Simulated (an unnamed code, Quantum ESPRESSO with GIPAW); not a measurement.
# Geometry and NMR shieldings of YOF

Aim: relax the atoms and cell of YOF and see how far that moves its NMR shieldings.

Program: the unnamed code. Level of theory: DFT, PBEsol, plane-wave PAW, default files, scalar-relativistic, relaxation. Results are calculated unless marked as measured.

## 1. Set-up

Symmetry: R-3m, No. 166, trigonal system. Conventional cell: a = 3.797 Å, b = 3.797 Å, c = 18.890 Å, α = 90.00°, β = 90.00°, γ = 120.00°. Y has 4 O at 2.24 to 2.35 Å and 4 F at 2.41 to 2.47 Å nearest. Nearest to F lie 4 Y at 2.41 to 2.47 Å. Nearest to O lie 4 Y at 2.24 to 2.35 Å. Farther neighbours and most contacts between anions are not listed.

The unnamed code does the relaxation; the shieldings come from Quantum ESPRESSO with GIPAW.

## 2. A first single point

This run solves the electrons self-consistently at fixed geometry.

Contents of input.yaml:

```yaml
crystal:
  lattice:
    - [1.8985, 1.0960994861, 6.2966666667]
    - [-1.8985, 1.0960994861, 6.2966666667]
    - [0.0, -2.1921989721, 6.2966666667]
  atoms:
    - { symbol: "Y", position: [0.7588, 0.7588, 0.7588] }
    - { symbol: "Y", position: [0.2412, 0.2412, 0.2412] }
    - { symbol: F, position: [0.628, 0.628, 0.628] }
    - { symbol: F, position: [0.372, 0.372, 0.372] }
    - { symbol: O, position: [0.883, 0.883, 0.883] }
    - { symbol: O, position: [0.117, 0.117, 0.117] }
kpoints:
  mp_grid: { grid: [5, 5, 5] }
scf:
  occupations: { method: fermi_dirac, width: 0.02 }
hamiltonian:
  xc: pbesol
output:
  forces: true
  stress: true
  efg: { quadrupole_moments_barn: { O: -0.02558 } }
```

Run with:

```console
dft run input.yaml --threads 4 --pin off --max-ram 8192MiB --backend cpu --events-out ev --progress --plain --runs-dir out
```

Numbers of over 12 decimals in the logs are rounded to 6 here.

What it wrote:

```text
basis.fft_grid_basis auto: the FFT boxes are laid along the combinations [[1, 0, -1], [0, 1, -1], [0, 0, 1]] of the cell's own vectors, 3.797, 3.797 and 6.667 Å long. The dense box has 27×27×45 points. Along the cell's own vectors, as sized, it would have 45×45×45, 2.78 times as many. Of the 12 symmetry operations that the crystal satisfies within crystal.symmetry.tolerance (time reversal apart; of a slab, those that [...]
Y: output.efg is read without spin–orbit coupling, which moves field gradients at and beside such atoms by some per cent and up to a factor of two; PAW files take it under magnetization.noncollinear and magnetization.spin_orbit
Engine: dft, aarch64-unknown-linux-gnu
Pseudopotentials: kind: paw
Pseudopotential: Y, paw, valence charge 11, recommended cutoff 420 eV (normal), Y.paw
Pseudopotential: F, paw, valence charge 7, recommended cutoff 420 eV (normal), F.paw
Pseudopotential: O, paw, valence charge 6, recommended cutoff 420 eV (normal), O.paw
Functional definition: PBEsol
  exchange = pbesol_x
  correlation = pbesol_c
Crystal: 6 atoms, lattice volume = 78.618 Å³
Basis set: ecut = 420 eV, 1533 PW (Γ), FFT grids on a1−a3, a2−a3, a3, exchange–correlation on 54×54×90 points (8 copies of the dense FFT grid, shifted against one another)
Bands: 30, of which v1, the nominal top of the filled ones, is band 24 counted from 1 (23 counted from 0)
Symmetry: 12 space group operations
Space group: R-3m (ITA 166), of the structure as read, at distance tolerance 4.3e-5 Å
k-points: 19 of 125
Non-local potential: Y, projectors of the file, l = 0: 3, l = 1: 2, l = 2: 2, l = 3: 1
Non-local potential: F, projectors of the file, l = 0: 2, l = 1: 2, l = 2: 1
Non-local potential: O, projectors of the file, l = 0: 2, l = 1: 2, l = 2: 1
PAW form: soft (Blöchl's): semilocal exchange-correlation on the pseudo side does not see the compensation charge
PAW frozen core: Y, regenerated for the run's functional, and the local potential with it (the file was generated under x = pbe(κ = 0.804, μ = 0.219515), c = pbe(β = 0.066725))
PAW frozen core: F, regenerated for the run's functional, and the local potential with it (the file was generated under x = pbe(κ = 0.804, μ = 0.219515), c = pbe(β = 0.066725))
PAW frozen core: O, regenerated for the run's functional, and the local potential with it (the file was generated under x = pbe(κ = 0.804, μ = 0.219515), c = pbe(β = 0.066725))
PAW one-centre angular grid: Y, 590 points (default); XC on 64 Gauss nodes
PAW one-centre angular grid: F, 110 points (default); XC on 64 Gauss nodes
PAW one-centre angular grid: O, 110 points (default); XC on 64 Gauss nodes
Initial density: superposition of atomic densities (neutral atoms: chi_scale 0, normalization atom), corrected by the library's trained network
Initial wavefunctions: pseudopotential atomic-orbital guess
Functional: x = pbesol(κ = 0.804, μ = 0.123457), c = pbesol(β = 0.046)
SCF iter   1: F=—  HF=-10325.593256 eV  |F-HF|=—  |Δ(HF+E_count)|=         —  Δρ=1.67e-2  dr2=1.67e-1  ethr=1.77e-3  ⟨swp⟩=5.6  Hψ=2431  notcnv=0
preconditioner: auto → Resta (q_TF=auto, 2.513 Å⁻¹)  ε∞=3.8  [insulator: Δε(μ)=4.907 eV  Ē_g=16.748 eV  σ=0.020 eV  W_gap=1.00  n_scr=22 (ndim 8)  ℏωp=27.8 eV  f_vac=0.058  D(μ)=0.00/eV (n_scr^D=0)  ε∞_Penn≈3.8]
SCF iter   2: F=—  HF=-10325.550697 eV  |F-HF|=—  |Δ(HF+E_count)|=   4.26e-2  Δρ=3.90e-3  dr2=6.45e-3  ethr=3.48e-4  ⟨swp⟩=2.0  Hψ=1041  notcnv=0  defer=23
SCF iter   3: F=—  HF=-10325.549659 eV  |F-HF|=—  |Δ(HF+E_count)|=   1.04e-3  Δρ=1.38e-3  dr2=1.03e-3  ethr=1.34e-5  ⟨swp⟩=2.0  Hψ=902  notcnv=0  defer=4
automatic band count: iteration 3 solves 29 bands in place of 30: the levels show a gap, and the empty bands left out lie too high to hold charge; the band table lists the bands solved (type scf.n_extra_bands for more)
SCF iter   4: F=—  HF=-10325.549788 eV  |F-HF|=—  |Δ(HF+E_count)|=   1.29e-4  Δρ=6.97e-4  dr2=3.44e-4  ethr=2.14e-6  ⟨swp⟩=2.1  Hψ=820  notcnv=0  defer=4
SCF iter   5: F=—  HF=-10325.549744 eV  |F-HF|=—  |Δ(HF+E_count)|=   4.41e-5  Δρ=1.25e-4  dr2=1.36e-5  ethr=7.17e-7  ⟨swp⟩=2.0  Hψ=775  notcnv=0  defer=4
SCF iter   6: F=—  HF=-10325.549752 eV  |F-HF|=—  |Δ(HF+E_count)|=   7.52e-6  Δρ=3.36e-5  dr2=8.80e-7  ethr=2.83e-8  ⟨swp⟩=2.2  Hψ=864  notcnv=0  defer=4
SCF iter   7: F=-10325.549752 eV  HF=-10325.549752 eV  |F-HF|=3.76e-8  |Δ(HF+E_count)|=   6.79e-7  Δρ=6.38e-6  dr2=3.70e-8  ethr=2.08e-10  ⟨swp⟩=5.0  Hψ=2021  notcnv=0
SCF 1 converged in 7 iterations: F = -10325.549752 eV  dr2 = 3.70e-8
[...]
SCF converged after 7 iterations
Free energy (F): -10325.549752 eV
Harris-Foulkes:  -10325.549752 eV  (|F-HF|=3.76e-8)
Internal energy: -10325.549752 eV  (E = F + TS)
E sigma→0 (E₀):  -10325.549752 eV
Fermi energy:    10.444312 eV
--- Per-component energies (eV) ---
  E_band       = -210.397725
  E_kinetic    = 1376.566617
  E_local      = -2728.756913  (includes V_loc(G=0)·N_el)
  E_nonlocal   = 346.026652
  E_hartree    = 950.164704
  E_xc         = -651.114848
  E_vxc        = -792.430967  (∫ρ·V_xc dr)
  E_paw        = -6238.806773  (= ΣΔE_a)
  E_vpaw       = -312.142350  (= ΣTr[D̂ρ^β])
  E_aug_tail   = 0.009031  (compensation charges beyond the density's cutoff)
  E_ewald      = -3380.091228
  E_core_change = 0.453007  (= ΣΔE_core)
  E_smearing   = -0.000000  (= −TS)
  E_closure    = 0.000000  (closes the sum)
  Σ components = -10325.549752   (vs F -10325.549752, Δ=0.00e0)
--- Forces (eV/Å), atoms counted from 1 ---
  atom   1  Y     -0.00000000    -0.00000000    -0.17658516
  atom   2  Y      0.00000000     0.00000000     0.17658516
  atom   3  F      0.00000000     0.00000000     0.36386880
  atom   4  F     -0.00000000    -0.00000000    -0.36386880
  atom   5  O     -0.00000000    -0.00000000    -0.99854963
  atom   6  O      0.00000000     0.00000000     0.99854963
  max |Σ_I F_I| component: 1.11e-16 eV/Å
--- Stress (GPa, compression-positive) ---
       -1.097826       0.000000      -0.000000
        0.000000      -1.097826      -0.000000
       -0.000000      -0.000000      -4.241802
  P = ⅓ Tr σ = -2.1458 GPa (-21.458 kbar)
--- PAW observables at the nuclei: V_zz in 10²¹ V/m², potentials from the cell's mean, atoms counted from 1 ---
  atom   1  Y  V_zz =    +5.788081   η = 0.0000   by run symmetry: allowed
            electrostatic potential = -5716.153770 V   contact ρ = none
  atom   2  Y  V_zz =    +5.788081   η = 0.0000   by run symmetry: allowed
            electrostatic potential = -5716.153770 V   contact ρ = none
  atom   3  F  V_zz =    +1.273070   η = 0.0000   by run symmetry: allowed
            electrostatic potential = -740.862782 V   contact ρ = none
  atom   4  F  V_zz =    +1.273070   η = 0.0000   by run symmetry: allowed
            electrostatic potential = -740.862782 V   contact ρ = none
  atom   5  O  V_zz =    +0.128294   η = 0.0000   by run symmetry: allowed   C_q = -0.0794 MHz
            electrostatic potential = -625.659157 V   contact ρ = none
  atom   6  O  V_zz =    +0.128294   η = 0.0000   by run symmetry: allowed   C_q = -0.0794 MHz
            electrostatic potential = -625.659157 V   contact ρ = none
```

The job ended after 2.2 s (4 threads of Arm Neoverse N1, shared host; peak memory 0.42 GiB).

| Property | Result |
| --- | --- |
| free energy | -10325.5498 eV |
| Fermi energy | 10.44 eV |
| gap by band count | 5.071 eV |
| electrons | 48 |
| symmetry operations | 12 |
| pressure | -2.146 GPa |

The largest force, 1.00 eV/Å, shows that the atoms would still move at this level, mesh and basis. At -2.1 GPa the cell is away from the equilibrium volume of this level: left free, it would shrink.

## 3. Relaxing the atoms

Cell and atoms are relaxed together, until forces and stress fall under their thresholds.

Edit input.yaml of step 2 so:

```diff
@@ -15,8 +15,10 @@
 scf:
-  occupations: { method: fermi_dirac, width: 0.02 }
+  occupations: { method: fixed }
 hamiltonian:
   xc: pbesol
+relax:
+  f_tol: 0.015
+  max_steps: 80
+  cell: {}
 output:
   forces: true
-  stress: true
-  efg: { quadrupole_moments_barn: { O: -0.02558 } }
```

What it wrote:

```text
[...]
Crystal: 6 atoms, lattice volume = 78.618 Å³
Basis set: ecut = 420 eV, 1533 PW (Γ), FFT grids on a1−a3, a2−a3, a3, exchange–correlation on 54×54×90 points (8 copies of the dense FFT grid, shifted against one another)
Bands: 30, of which v1, the nominal top of the filled ones, is band 24 counted from 1 (23 counted from 0)
[... 1 set-up line as in the run before ...]
[...]
k-points: 19 of 125
[...]
SCF iter   1: F=—  HF=-10325.593260 eV  |F-HF|=—  |Δ(HF+E_count)|=         —  Δρ=1.67e-2  dr2=1.67e-1  ethr=1.77e-3  ⟨swp⟩=4.5  Hψ=2106  notcnv=0  defer=59
[...]
SCF iter   7: F=-10325.549752 eV  HF=-10325.549752 eV  |F-HF|=3.70e-8  |Δ(HF+E_count)|=   6.90e-7  Δρ=6.36e-6  dr2=3.65e-8  ethr=2.08e-10  ⟨swp⟩=5.0  Hψ=2017  notcnv=0
SCF 1 converged in 7 iterations: F = -10325.549752 eV  dr2 = 3.65e-8
[...]
relax step   1: F+E_penalty+E_count = -10325.54975227 eV  Δ(F+E_penalty+E_count) = +0.000e0 eV  max|allowed force component| = 9.985e-1 eV/Å  Δτ_max = 0.0000 Å  P = -2.146 GPa  Ω = 78.618 Å³  (7 SCF iters, dr2 threshold 1.00e-7 eV, accepted)
[... from here on, the SCF cycles and remarks between the steps are left out ...]
relax step   2: F+E_penalty+E_count = -10325.55556455 eV  Δ(F+E_penalty+E_count) = -5.812e-3 eV  max|allowed force component| = 9.727e-1 eV/Å  Δτ_max = 0.1584 Å  P = +0.505 GPa  Ω = 76.993 Å³  energy of the carried Pulay correction = +6.477e-3 eV  (8 SCF iters, dr2 threshold 6.00e-7 eV, rejected (line search))
relax step   3: F+E_penalty+E_count = -10325.66373210 eV  Δ(F+E_penalty+E_count) = -1.140e-1 eV  max|allowed force component| = 1.622e-1 eV/Å  Δτ_max = 0.0757 Å  P = +0.354 GPa  Ω = 77.291 Å³  energy of the carried Pulay correction = +5.277e-3 eV  (10 SCF iters, accepted)
relax step   4: F+E_penalty+E_count = -10325.66502192 eV  Δ(F+E_penalty+E_count) = -1.290e-3 eV  max|allowed force component| = 8.743e-2 eV/Å  Δτ_max = 0.0131 Å  P = -0.256 GPa  Ω = 77.552 Å³  energy of the carried Pulay correction = +4.235e-3 eV  (5 SCF iters, dr2 threshold 6.00e-7 eV, accepted)
relax step   5: F+E_penalty+E_count = -10325.66593295 eV  Δ(F+E_penalty+E_count) = -9.110e-4 eV  max|allowed force component| = 7.304e-3 eV/Å  Δτ_max = 0.0029 Å  P = +0.025 GPa  Ω = 77.437 Å³  energy of the carried Pulay correction = +4.696e-3 eV  (5 SCF iters, dr2 threshold 4.78e-7 eV, accepted)
relax step   6: F+E_penalty+E_count = -10325.66180232 eV  Δ(F+E_penalty+E_count) = +4.131e-3 eV  max|allowed force component| = 7.148e-3 eV/Å  Δτ_max = 0.0000 Å  P = -0.088 GPa  Ω = 77.437 Å³  stress off target by 1.23e-1 GPa  SCF on the basis re-selected at this cell (its energy is not comparable with the rows above)  (7 SCF iters)
relax step   7: F+E_penalty+E_count = -10325.66204521 eV  Δ(F+E_penalty+E_count) = -2.429e-4 eV  max|allowed force component| = 3.298e-3 eV/Å  Δτ_max = 0.0009 Å  P = +0.009 GPa  Ω = 77.382 Å³  energy of the carried Pulay correction = +2.148e-4 eV  (5 SCF iters, dr2 threshold 3.77e-8 eV, accepted)
relax step   8: F+E_penalty+E_count = -10325.66180558 eV  Δ(F+E_penalty+E_count) = +2.396e-4 eV  max|allowed force component| = 3.331e-3 eV/Å  Δτ_max = 0.0000 Å  P = +0.006 GPa  Ω = 77.382 Å³  stress off target by 1.87e-2 GPa  SCF on the basis re-selected at this cell (its energy is not comparable with the rows above)  (5 SCF iters)
[...]
SCF converged after 5 iterations
Free energy (F): -10325.661806 eV
[...]
Internal energy: -10325.661806 eV  (E = F + TS)
E sigma→0 (E₀):  -10325.661806 eV
Fermi energy:    8.231291 eV
[...]
--- Forces (eV/Å), atoms counted from 1 ---
  atom   1  Y      0.00000000    -0.00000000    -0.00087512
  atom   2  Y      0.00000000     0.00000000     0.00087512
  atom   3  F      0.00000000     0.00000000     0.00333065
  atom   4  F     -0.00000000    -0.00000000    -0.00333065
  atom   5  O      0.00000000     0.00000000     0.00023271
  atom   6  O      0.00000000    -0.00000000    -0.00023271
  max |Σ_I F_I| component: 3.30e-19 eV/Å
--- Stress (GPa, compression-positive) ---
        0.018098       0.000000       0.000000
        0.000000       0.018098      -0.000000
       -0.000000      -0.000000      -0.018654
  P = ⅓ Tr σ = 0.0058 GPa (0.058 kbar)
--- Relaxed structure (6 steps of the walk, 5 accepted, 2 SCFs on fresh bases) ---
  F+E_penalty+E_count = -10325.66180558 eV   max|allowed force component| = 3.331e-3 eV/Å   (the final SCF, on the basis selected at the relaxed cell)
  cell:  # Å, volume = 77.3822 Å³
    - [1.886890, 1.089397, 6.274184]
    - [-1.886890, 1.089397, 6.274184]
    - [0, -2.178793, 6.274184]
  atoms:
    - { symbol: Y, position: [0.758744, 0.758744, 0.758744] }
    - { symbol: Y, position: [0.241256, 0.241256, 0.241256] }
    - { symbol: F, position: [0.630121, 0.630121, 0.630121] }
    - { symbol: F, position: [0.369879, 0.369879, 0.369879] }
    - { symbol: O, position: [0.878455, 0.878455, 0.878455] }
    - { symbol: O, position: [0.121545, 0.121545, 0.121545] }
```

It took 9.6 s on 4 threads; peak memory 0.4 GiB; 34 s of CPU time.

The steps of the relaxation:

| step | energy less that of the first step (eV) | largest force component (eV/Å) | pressure (GPa) | volume (Å³) |
| --- | --- | --- | --- | --- |
| 1 | 0.0000 | 0.9985 | -2.15 | 78.62 |
| 2 | -0.0058 | 0.9727 | 0.50 | 76.99 |
| 3 | -0.1140 | 0.1622 | 0.35 | 77.29 |
| 4 | -0.1153 | 0.0874 | -0.26 | 77.55 |
| 5 | -0.1162 | 0.0073 | 0.02 | 77.44 |
| 6* | -0.1120 | 0.0071 | -0.09 | 77.44 |
| 7 | -0.1123 | 0.0033 | 0.01 | 77.38 |
| 8* | -0.1121 | 0.0033 | 0.01 | 77.38 |

Relaxation steps marked * repeat the geometry before them on a plane-wave basis chosen anew for their cell, so energy and pressure can jump there. Relaxation step 2 was tried and not accepted.

The run keeps the 12 symmetry operations that it works with, so distortions that break them were not tested.

| conventional cell, symmetrised | before | after | change |
| --- | --- | --- | --- |
| a (Å) | 3.797 | 3.774 | -0.6 % |
| b (Å) | 3.797 | 3.774 | -0.6 % |
| c (Å) | 18.890 | 18.823 | -0.4 % |
| volume (Å³/atom) | 13.10 | 12.90 | -1.6 % |

The atoms that moved most (Å, as changes of fractional coordinates times the final cell):

| atom | dx | dy | dz | length |
| --- | --- | --- | --- | --- |
| O6 | 0.000 | 0.000 | 0.086 | 0.086 |
| O5 | 0.000 | 0.000 | -0.086 | 0.086 |
| F3 | 0.000 | 0.000 | 0.040 | 0.040 |
| F4 | 0.000 | 0.000 | -0.040 | 0.040 |

The relaxed structure:

```xyz
6
Lattice="1.8869 1.0894 6.2742 -1.8869 1.0894 6.2742 0.0000 -2.1788 6.2742" Properties=species:S:1:pos:R:3 pbc="T T T"
Y     0.0000    0.0000   14.2815
Y     0.0000    0.0000    4.5410
F     0.0000    0.0000   11.8605
F     0.0000    0.0000    6.9621
O     0.0000    0.0000   16.5348
O     0.0000    0.0000    2.2878
```

The relaxation ends with a largest force component of 0.0033 eV/Å and a pressure of 0.01 GPa.

## 4. Shieldings on the relaxed structure

The current that a uniform magnetic field induces gives the shielding at each nucleus.

pw.x and gipaw.x (a patched development version of Quantum ESPRESSO), PBEsol, 55 Ry, mesh 5×5×5.

Contents of nmr.in:

```
&inputgipaw
  job = 'nmr'
  prefix = 'x'
  tmp_dir = './tmp/'
  restart_mode = 'from_scratch'
  verbosity = 'low'
  q_gipaw = 0.01
  spline_ps = .true.
  conv_threshold = 1.0d-11
  use_nmr_macroscopic_shape = .false.
  pawproj(1) = .true.
  pawproj(2) = .true.
  pawproj(3) = .true.
/
```

Run with:

```console
mpirun -np 4 gipaw.x -in nmr.in > nmr.out
```

What it wrote:

```text
[a note of our patched build left out]

     Parallelizing q-star over 1 images

     IMPORTANT: XC functional enforced from input :
     Exchange-correlation= PBESOL
                           (   1   4  10   8   0   0   0)
     Any further DFT definition will be discarded
     Please, verify this is what you really want

     Check: negative core charge=   -0.000004
     scalapack distributed-memory algorithm (size of sub-group:  2*  2 procs)
[...]
projs nearly linearly dependent: l=0  n1,n2= 1, 2  s=  0.99281050
[...]
WARNING: some symmetry operations do not permute x, y and z, so the susceptibility and the shape term are
     wrong: all shieldings move alike (in wurtzite BN nosym gave 13 and 6 ppm more at 3 and 6 points an axis).
     Run pw.x with nosym, and raise the mesh until the susceptibility stays

     alpha_pv=     78.8130 eV

     spline_ps is .false., expect some extrapolation errors

     q-space interpolation up to    66.00 Rydberg

     GIPAW job: nmr
     NMR macroscopic correction: no
[...]
Atom  5  O   pos: (  0.000000 -0.000000  2.489527)  para_lq sigma:        -214.82
[...]
Atom  6  O   pos: ( -0.000000  0.000000  0.344458)  para_lq sigma:        -214.82
[...]
Total NMR chemical shifts in ppm: ---------------------------------------
     (adopting the Simpson convention for anisotropy and asymmetry)-----------

     Atom  1  Y   pos: (  0.000000 -0.000000  2.150270)  Total sigma:        2476.85
[...]
Y       1    anisotropy:   -218.27    eta:    0.0000
[...]
Atom  2  Y   pos: (  0.000000 -0.000000  0.683715)  Total sigma:        2476.85
[...]
Atom  3  F   pos: (  0.000000  0.000000  1.785753)  Total sigma:         200.07
[...]
F       3    anisotropy:     80.34    eta:    0.0000
[...]
Atom  4  F   pos: ( -0.000000  0.000000  1.048232)  Total sigma:         200.07
[...]
Atom  5  O   pos: (  0.000000 -0.000000  2.489527)  Total sigma:        -204.81
[...]
O       5    anisotropy:    -99.83    eta:    0.0000
[...]
Atom  6  O   pos: ( -0.000000  0.000000  0.344458)  Total sigma:        -204.81
[...]
```

Hardware: 4 MPI ranks.

Before and after:

| site | atom no. | mean bond before (Å) | after (Å) | σ_iso before (ppm) | after (ppm) |
| --- | --- | --- | --- | --- | --- |
| Y | 1 | 2.348 | 2.334 | 2461.7 | 2476.9 |
| F | 3 | 2.428 | 2.418 | 202.4 | 200.1 |
| O | 5 | 2.268 | 2.250 | -216.9 | -204.8 |

## 5. Outcome

```yaml
sigma_iso_of_y: 2476.9 ppm
sigma_iso_of_f: 200.1 ppm
sigma_iso_of_o: -204.8 ppm
```

**Reading.** The largest change of shielding is +15.1 ppm, on Y. The largest move of an atom is 0.086 Å in the cell's frame. The scalar-relativistic files are used with non-relativistic response operators, which weighs most on the heavy atoms' own shieldings. In PBE checks against another PAW code, field gradients made this way came out 2 to 6 % larger on O (three silicas and corundum) and 10 % smaller on Al (corundum alone). This build of gipaw.x prints that it is not audited and that its numbers are no references by themselves. The session's other runs are not shown; 0 of its 20 runs failed.

[Banner, clock, file and message-heading lines were taken out of the pw.x and gipaw.x logs.]

[Logs are printed without paths, hosts, clocks, repeated set-up lines and the standing remarks that a program may print on its own settings, such as how far it seeks lower states.]

[Hosts, paths, dates, database ids (printed as entryN), source tags and the programs' standing remarks are cut or masked in the printed files.]

[This study's Quantum ESPRESSO runs used a patched development version (8.0dev).]
